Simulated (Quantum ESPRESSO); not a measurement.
## Collinear magnetic orders of CrPdO2 with Quantum ESPRESSO

Does CrPdO2 prefer parallel or opposed moments, or none?

Method: LDA; plane waves with GBRV 1.5 LDA potentials, no spin-orbit coupling, in Quantum ESPRESSO 7.5.

The experiments to compare with:

For PdCrO2, delafossite (NaCl-flux-grown single crystal, zero field, 2 K), “Magnetic structure of the conductive triangular-lattice antiferromagnet PdCrO2” (2014, arxiv:1403.2804) gives, by single-crystal neutron diffraction, magnetic refinement: moment (ordered moment per Cr, 120-degree structure models (3) and (4)) 2.2 μB [model-dependent refined moment; no uncertainty given; coplanar and non-coplanar models …].

Report form: the programs' logs are mostly left out.

## (1) Starting point

It takes space group R-3m (No. 166, trigonal). Conventional cell: a = 2.944 Å, b = 2.944 Å, c = 18.058 Å, α = 90.00°, β = 90.00°, γ = 120.00°. Nearest to Cr lie 6 O at 1.97 Å. Pd has 2 O at 2.01 Å nearest. Nearest to O lie 3 Cr at 1.97 Å and 1 Pd at 2.01 Å. Farther neighbours and most contacts between anions are not listed.

The cell comes from Materials Project 2023-11-01, a database of computed structures, and need not be the stable phase.

## (2) Start 1: ferro +

The signs are those of the starting moments on the seeded atoms, the atoms that are given a moment.

pw.in

```
&CONTROL
  calculation = 'scf'
  prefix = 'pwscf'
  outdir = './tmp'
  pseudo_dir = './pseudo'
  disk_io = 'nowf'
/
&SYSTEM
  ibrav = 0
  celldm(1) = 8
  nat = 4
  ntyp = 3
  ecutwfc = 40
  ecutrho = 280
  nbnd = 31
  occupations = 'smearing'
  smearing = 'fd'
  degauss = 0.00367493
  nspin = 2
  starting_magnetization(1) = 0.2143
  starting_magnetization(2) = 0
  starting_magnetization(3) = 0
/
&ELECTRONS
  conv_thr = 8d-09
  electron_maxstep = 150
  mixing_beta = 0.3
/
ATOMIC_SPECIES
Cr     51.9961 cr_lda_v1.5.uspp.F.UPF
Pd    106.4200 pd_lda_v1.4.uspp.F.UPF
O      15.9990 o_lda_v1.2.uspp.F.UPF
CELL_PARAMETERS alat
   0.3477229035402    0.2007579119502    1.4218766217815
  -0.3477229035402    0.2007579119502    1.4218766217815
   0.0000000000000   -0.4015158239240    1.4218766217815
ATOMIC_POSITIONS crystal
Cr      0.5000000000    0.5000000000    0.5000000000
Pd      0.0000000000    0.0000000000    0.0000000000
O       0.8886740900    0.8886740900    0.8886740900
O       0.1113259100    0.1113259100    0.1113259100
K_POINTS automatic
8 8 8 0 0 0
```

On the command line:

```bash
$ OMP_NUM_THREADS=1 mpirun -n 4 pw.x -nk 4 -in pw.in > pw.out
```

Elapsed: 1.9 min, on 4 MPI ranks of Arm Neoverse V2, shared host; peak memory 0.47 GiB.

Spin moment in the atom's sphere by atom:

| atom | spin moment in the atom's sphere (μB) |
| --- | --- |
| Cr1 | 2.26 |
| Pd2 | 0.03 |
| O3 | 0.01 |
| O4 | 0.01 |

Numbers from this step:

```yaml
smearing_term_ts: 0.01704 eV
magnetization: 2.832 μB
absolute_magnetization: 2.896 μB
final_state: ferromagnetic
```

## (3) Start 2: antiferro q=(0,1/2,1/2) +−

The cell is doubled to 8 atoms to hold this order. The wavevector q is in fractions of the reciprocal vectors of the crystal's primitive cell, as the cells of these inputs are built from it; moments change sign between cells as cos(2π q·R).

pw.in

```
&CONTROL
  calculation = 'scf'
  prefix = 'pwscf'
  outdir = './tmp'
  pseudo_dir = './pseudo'
  disk_io = 'nowf'
/
&SYSTEM
  ibrav = 0
  celldm(1) = 8
  nat = 8
  ntyp = 4
  ecutwfc = 40
  ecutrho = 280
  nbnd = 55
  occupations = 'smearing'
  smearing = 'fd'
  degauss = 0.00367493
  nspin = 2
  starting_magnetization(1) = 0.2143
  starting_magnetization(2) = -0.2143
  starting_magnetization(3) = 0
  starting_magnetization(4) = 0
/
&ELECTRONS
  conv_thr = 1.6d-08
  electron_maxstep = 150
  mixing_beta = 0.3
/
ATOMIC_SPECIES
Cr1    51.9961 cr_lda_v1.5.uspp.F.UPF
Cr2    51.9961 cr_lda_v1.5.uspp.F.UPF
Pd    106.4200 pd_lda_v1.4.uspp.F.UPF
O      15.9990 o_lda_v1.2.uspp.F.UPF
CELL_PARAMETERS alat
   0.3477229035402    0.2007579119502    1.4218766217815
  -0.6954458070804    0.4015158239003    2.8437532435629
  -0.3477229035402   -0.2007579119738    2.8437532435629
ATOMIC_POSITIONS crystal
Cr1     0.5000000000    0.0000000000    0.5000000000
Cr2     0.5000000000    0.5000000000    0.5000000000
Pd      0.0000000000    0.0000000000    0.0000000000
Pd      0.0000000000    0.5000000000    0.0000000000
O       0.8886740900    0.0000000000    0.8886740900
O       0.8886740900    0.5000000000    0.8886740900
O       0.1113259100    0.0000000000    0.1113259100
O       0.1113259100    0.5000000000    0.1113259100
K_POINTS automatic
8 4 8 0 0 0
```

The job ended after 19 min (4 MPI ranks; peak memory 1.2 GiB).

Residual by cycle:

cycle, log10 residual and a bar from the least value:
```
        1        3.0 #############################
        3        2.7 ############################
        5        3.2 ##############################
        7        2.1 ###########################
        9        1.4 ########################
       11        1.2 ########################
       14        0.1 ####################
       16       -1.4 ###############
       18       -1.8 ##############
       20       -2.7 ############
       22       -4.3 ######
       24       -6.4
```

The run was cut off at its time limit.

After 24 cycles the residual stands at 4.1e-7.

## (4) Start 3: antiferro q=(0,0,1/2) +−

This order needs a doubled cell of 8 atoms.

pw.in

```
&CONTROL
  calculation = 'scf'
  prefix = 'pwscf'
  outdir = './tmp'
  pseudo_dir = './pseudo'
  disk_io = 'nowf'
/
&SYSTEM
  ibrav = 0
  celldm(1) = 8
  nat = 8
  ntyp = 4
  ecutwfc = 40
  ecutrho = 280
  nbnd = 55
  occupations = 'smearing'
  smearing = 'fd'
  degauss = 0.00367493
  nspin = 2
  starting_magnetization(1) = 0.2143
  starting_magnetization(2) = -0.2143
  starting_magnetization(3) = 0
  starting_magnetization(4) = 0
/
&ELECTRONS
  conv_thr = 1.6d-08
  electron_maxstep = 150
  mixing_beta = 0.3
/
ATOMIC_SPECIES
Cr1    51.9961 cr_lda_v1.5.uspp.F.UPF
Cr2    51.9961 cr_lda_v1.5.uspp.F.UPF
Pd    106.4200 pd_lda_v1.4.uspp.F.UPF
O      15.9990 o_lda_v1.2.uspp.F.UPF
CELL_PARAMETERS alat
   0.3477229035402    0.2007579119502    1.4218766217815
  -0.3477229035402    0.2007579119502    1.4218766217815
   0.0000000000000   -0.8030316478479    2.8437532435629
ATOMIC_POSITIONS crystal
Cr1     0.5000000000    0.5000000000    0.2500000000
Cr2     0.5000000000    0.5000000000    0.7500000000
Pd      0.0000000000    0.0000000000    0.0000000000
Pd      0.0000000000    0.0000000000    0.5000000000
O       0.8886740900    0.8886740900    0.4443370450
O       0.8886740900    0.8886740900    0.9443370450
O       0.1113259100    0.1113259100    0.0556629550
O       0.1113259100    0.1113259100    0.5556629550
K_POINTS automatic
8 8 4 0 0 0
```

The job ended after 8.6 min (4 MPI ranks; peak memory 0.96 GiB).

Spin moment in the atom's sphere by atom:

| atom | spin moment in the atom's sphere (μB) |
| --- | --- |
| Cr1 | 2.17 |
| Cr2 | -2.17 |
| Pd3 | 0.00 |
| Pd4 | 0.00 |
| O5 | -0.01 |
| O6 | 0.01 |
| O7 | -0.01 |
| O8 | 0.01 |

Numbers from this step:

| Item | Value |
| --- | --- |
| smearing term TS | 0.03016 eV |
| magnetization | 0 μB |
| absolute magnetization | 5.532 μB |
| final state | antiferromagnetic |

## (5) Start 4: no spin polarisation

pw.in

```
&CONTROL
  calculation = 'scf'
  prefix = 'pwscf'
  outdir = './tmp'
  pseudo_dir = './pseudo'
  disk_io = 'nowf'
/
&SYSTEM
  ibrav = 0
  celldm(1) = 8
  nat = 4
  ntyp = 3
  ecutwfc = 40
  ecutrho = 280
  nbnd = 30
  occupations = 'smearing'
  smearing = 'fd'
  degauss = 0.00367493
/
&ELECTRONS
  conv_thr = 8d-09
  electron_maxstep = 150
  mixing_beta = 0.3
/
ATOMIC_SPECIES
Cr     51.9961 cr_lda_v1.5.uspp.F.UPF
Pd    106.4200 pd_lda_v1.4.uspp.F.UPF
O      15.9990 o_lda_v1.2.uspp.F.UPF
CELL_PARAMETERS alat
   0.3477229035402    0.2007579119502    1.4218766217815
  -0.3477229035402    0.2007579119502    1.4218766217815
   0.0000000000000   -0.4015158239240    1.4218766217815
ATOMIC_POSITIONS crystal
Cr      0.5000000000    0.5000000000    0.5000000000
Pd      0.0000000000    0.0000000000    0.0000000000
O       0.8886740900    0.8886740900    0.8886740900
O       0.1113259100    0.1113259100    0.1113259100
K_POINTS automatic
8 8 8 0 0 0
```

The job ended after 75 s (4 MPI ranks; peak memory 0.37 GiB; 5 min of CPU time).

Numbers from this step:

| Item | Value |
| --- | --- |
| smearing term TS | 0.04555 eV |
| final state | non-magnetic (no spin polarisation) |

## (6) The states side by side

An order is kept where moments of 0.15 μB or more survive with the typed signs; meshes match where a doubled cell samples the same k points as the first cell.

Orders:

| start | final state | typed order kept | energy over the lowest (meV a seeded atom) | largest site moment (μB) | net moment (μB a cell of the first run) | mesh matched | CPU time (s) |
| --- | --- | --- | --- | --- | --- | --- | --- |
| ferro + | ferromagnetic | yes | 52.21 | 2.265 | 2.832 | yes | 452.2 |
| antiferro q=(0,0,1/2) +- | antiferromagnetic | yes | 0 | 2.168 | 0 | yes | 2075 |
| no spin polarisation | non-magnetic | - | 749.1 | 0 | 0 | yes | 300.3 |

## (7) What came out

```
lowest state found      : antiferromagnetic (from antiferro q=(0,0,1/2) +-)
largest site moment     : 2.17 μB
next state with moments : ferromagnetic, 52.2 meV a seeded atom higher
state without moments   : 749 meV a seeded atom higher
```

What this shows: Forming the moments gains more than four times the spread of the orders, as local moments do. This is the lowest of 3 collinear or spinless starts, no proof of the ground state. 1 further start did not converge. A computed site moment is spin alone and hangs on the region that is counted: the program's spheres do not touch and miss the tail of the moment. Measured moments hold any orbital part as well, and belong to the order of the sample, which need not be the order of this run. No Hubbard term acts here. In such compounds local and semilocal functionals without one often delocalise the d electrons, and can shrink or lose moments and miss the size, sign and order of the couplings. The smearing term is large for its width, so states at the Fermi level are partly filled: at this level the cell is a metal or has a gap of a few widths at most.

Comparison with the measured values:

```
        quantity  measured  in the sphere
moment (Cr) (μB)       2.2  2.17 (-1.5 %)
```

Measured values from arxiv:1403.2804 (2014).

Verdict: The moment is off by -1.5 %. No cell relaxation is part of this session.

[Logs and program files are shortened in this print: banners, set-up blocks, solver, clock and traceback lines can be left out without a mark of their own.]

[Logs are printed without paths, hosts, clocks, repeated set-up lines and the standing remarks that a program may print on its own settings, such as how far it seeks lower states.]

[Hosts, paths, dates, database ids (printed as entryN), source tags and the programs' standing remarks are cut or masked in the printed files.]

[Where a cell is said to come from a database of computed structures, the database is the Materials Project.]
